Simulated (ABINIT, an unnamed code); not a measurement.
Bi2S2O (P4/nmm), treated twice.

```xyz
10
Lattice="3.9541 0.0000 0.0000 0.0000 3.9541 0.0000 0.0000 0.0000 14.0506" Properties=species:S:1:pos:R:3 pbc="T T T"
Bi    0.0000    1.9771   12.1748
Bi    1.9771    0.0000    1.8758
Bi    1.9771    0.0000    8.2771
Bi    0.0000    1.9771    5.7735
S     1.9771    0.0000   12.5656
S     0.0000    1.9771    1.4850
S     0.0000    1.9771    9.6596
S     1.9771    0.0000    4.3910
O     0.0000    0.0000    7.0253
O     1.9771    1.9771    7.0253
```

The cell and positions are those that the Materials Project relaxed with its own functionals (PBE, PBE+U or r2SCAN), kept fixed. Spin-orbit coupling is left out unless a run names it.

The first (ABINIT, G0W0 on PBEsol, norm-conserving files, 4×4×1 mesh, 209 bands, screening to 114.3 eV, Godby-Needs plasmon pole) moved the gap on the mesh from 0.95 eV to 1.28 eV.

Q: What gap does the second give (ABINIT, G0W0 on PBEsol, norm-conserving files, 4×4×1 mesh, 209 bands, screening to 114.3 eV, von der Linden-Horsch plasmon pole)?

1.27 eV, that is −0.01 eV from the first. These two treatments agree here; that need not hold for other pole counts or grids.

In the G0W0 run levels were corrected at 2 k points alone, so a gap called «on the mesh» is the least over those, and an edge elsewhere would be missed.

The 4×4×1 mesh is coarse for this cell, which bears on the long-range parts of exchange and screening.

Measured cost of this study's runs, whether or not they are used above (ABINIT, PBEsol, Bi2S2O, 10 atoms, cutoff 42 Ha), all on 8 MPI ranks of AMD EPYC 9R45 (Zen 5), shared host:

| run | k-mesh | bands | screening cutoff | frequencies | runs | wall time |
| --- | --- | --- | --- | --- | --- | --- |
| SCF | 6×6×2 | – | – | – | 1 | 4.5 min |
| states at fixed density | 4×4×1 | 462 | – | – | 1 | 11 min |
| screening | 4×4×1 | 209 | 4.2 Ha | plasmon pole | 1 | 3.7 min |
| G0W0 self-energy | 4×4×1 | 209 | 4.2 Ha | plasmon pole | 2 | 18 to 30 s each |

Each time is that of one step. Some steps read the files of earlier runs, which need not all be listed here.

[Paths, hosts, dates, memory and timing lines, banners, echoed tables and standing remarks are left out of the program output.]

[Logs are printed without paths, hosts, clocks, repeated set-up lines and the standing remarks that a program may print on its own settings, such as how far it seeks lower states.]

[Runs of the session that timed out or met a known fault of the program may be left out.]

[Hosts, paths, dates, database ids (printed as entryN), source tags and the programs' standing remarks are cut or masked in the printed files.]

[G0W0 gaps are taken among the corrected bands and points alone; a level outside them can change the order at an edge.]

[Where the unnamed code stands beside ABINIT at settings called matched, ABINIT's density can come from a denser mesh and the files from another edition; pairs whose starting gaps differed by over 0.03 eV were left out, so agreement reads better than it is.]
